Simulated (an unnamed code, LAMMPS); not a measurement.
**What do other settings change for glassy 62SiO2-24Al2O3-10K2O-5Er2O3 (mol %) (75 atoms)?**

Density of this cell: 3.21 g/cm³. The cell holds 75 atoms: 13 Si, 10 Al, 4 K, 2 Er and 46 O. Its edges and angles: a = 9.877 Å, b = 9.877 Å, c = 9.877 Å, α = 90.0°, β = 90.0°, γ = 90.0°. 75 atoms (13 Si, 10 Al, 4 K, 2 Er, 46 O) placed at random at 2.94 g/cm³, melted at 4000 K for 10 ps at fixed volume with the Morse and Coulomb pair potential with partial charges (Pedone, Malavasi, Menziani, Cormack and Segre, J. Phys. Chem. B 110, 11780 (2006)). Quenched from 4000 K to 300 K at 50 K/ps and fixed volume, held 10 ps at zero pressure.

Geometry: as built.

Reference run: Kohn-Sham DFT, PBE, PAW (set soft_2), plane waves (unnamed code), cutoff 420 eV, Γ point, gaussian smearing of 0.05 eV, spin polarised, started with 2 parallel moments, ending at 6.0 μB in the cell.

* r.m.s. force component: 1.258 eV/Å
* pressure: 8.653 GPa
* spacing of highest filled and lowest empty level: 0.1391 eV
* SCF cycles: 57
* time: 2.2 min on 4 threads of Arm Neoverse V2, shared host

In doubt: a part-filled 4f shell, where there is one, can sit in one of many states, so energies may not be the lowest and differences between runs may mislead; derivatives with an open 4f shell can jump between states, which bears on forces and vibrations.

Q: Estimate how much each variant changes the results, and its time and memory.
- cutoff 600 eV
- functional RPBE
- dispersion D3(BJ)+ATM

Differences are against the plane-wave reference (Kohn-Sham DFT, PBE, PAW (set soft_2), plane waves), whose r.m.s. force component is 1.26 eV/Å. Energies are set beside the reference only for runs with its functional, potentials and electron count. The program adds a Pulay correction for the finite basis to its stress, so pressure follows the cutoff otherwise than in a code without one. Times are for 4 threads of Arm Neoverse V2, shared host. The reference's time includes grids, which some other runs skip.

| run | Δ force, r.m.s. (meV/Å) | share of r.m.s. force (%) | Δ energy (meV/atom) | Δ pressure (GPa) | cycles | time | host memory (GiB) | moment (μB) |
| --- | --- | --- | --- | --- | --- | --- | --- | --- |
| reference | - | - | - | - | 57 | 2.2 min | 2.0 | 6.0 |
| cutoff 600 eV | 0.658 | 0.0523 | -3.56 | 0.0048 | 70 | 3.3 min | 2.9 | 6.0 |
| functional RPBE | 55.7 | 4.43 | - | 3.57 | 66 | 2.4 min | 2.0 | 6.0 |
| dispersion D3(BJ)+ATM | 8.74 | 0.695 | - | -1.95 | 57 | 2.1 min | 2.0 | 6.0 |

The setting cutoff 600 eV changes forces by 0.66 meV/Å r.m.s. The run was spin polarised, started with 2 parallel moments, ending at 6.0 μB in the cell; that starting order needn't be the real material's, and it bears on forces, charges and levels. Without a Hubbard term or exact exchange, open shells on Er are likely too delocalised.

[Hosts, paths, dates, database ids (printed as entryN), source tags and the programs' standing remarks are cut or masked in the printed files.]
